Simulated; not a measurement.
# Calculated records

**How settings change the result for P2_1/m (COD entry) CsBC2F8, displaced supercell (96 atoms)**

The cell holds 96 atoms: 8 Cs, 8 B, 16 C and 64 F. Its edges and angles: a = 11.916 Å, b = 15.256 Å, c = 8.300 Å, α = 90.0°, β = 100.5°, γ = 90.0°. It derives from CsBC2F8 (P2_1/m, COD entry), repeated 2×2×1. P2_1/m (COD entry) CsBC2F8 (cell 5.958, 7.628, 8.3, 90, 100.5, 90), 2 x 2 x 1 conventional cells; every coordinate displaced by a Gaussian of 0.05 A.

* method: Kohn-Sham DFT, PBE, PAW (set soft_2), plane waves (and 3 further levels or steps)
* program: unnamed code
* settings of one run: cutoff 420 eV, 1×1×2 k-mesh, Fermi-Dirac occupations, smearing width 0.05 eV, threads 8, repeats 1×1×1
* cost: 7 runs, 1.8 min in all on 8 threads of AMD EPYC 9R45, shared host (the runs of this entry)
* notes: The levels lack spin–orbit coupling, which is large for the heavy elements here.
* free energy per atom: -1066.3488 eV/atom
* density: 2.863 g/cm³
* pressure: 5.926 GPa
* r.m.s. force component: 2.114 eV/Å
* spacing of highest filled and lowest empty level: 5.805 eV
* wall time of the 5 DFT runs: 1.7 min

No finished run tests a higher cutoff or a denser k-mesh on its own, so convergence there is open. Of the numerical variants, Γ point alone (0.17 %) stays within 1 % of the reference. Among the changes of functional, dispersion, potentials or spin set against this reference that can be judged, functional PBEsol moves the forces most, by 187 meV/Å r.m.s. (8.8 %). Left aside here: hamiltonian.dispersion = "d3bjatm", scf.occupations.method = "gaussian" and scf.occupations.width = 0.005 (2.3 meV/Å).

[Hosts, paths, dates, database ids (printed as entryN), source tags and the programs' standing remarks are cut or masked in the printed files.]
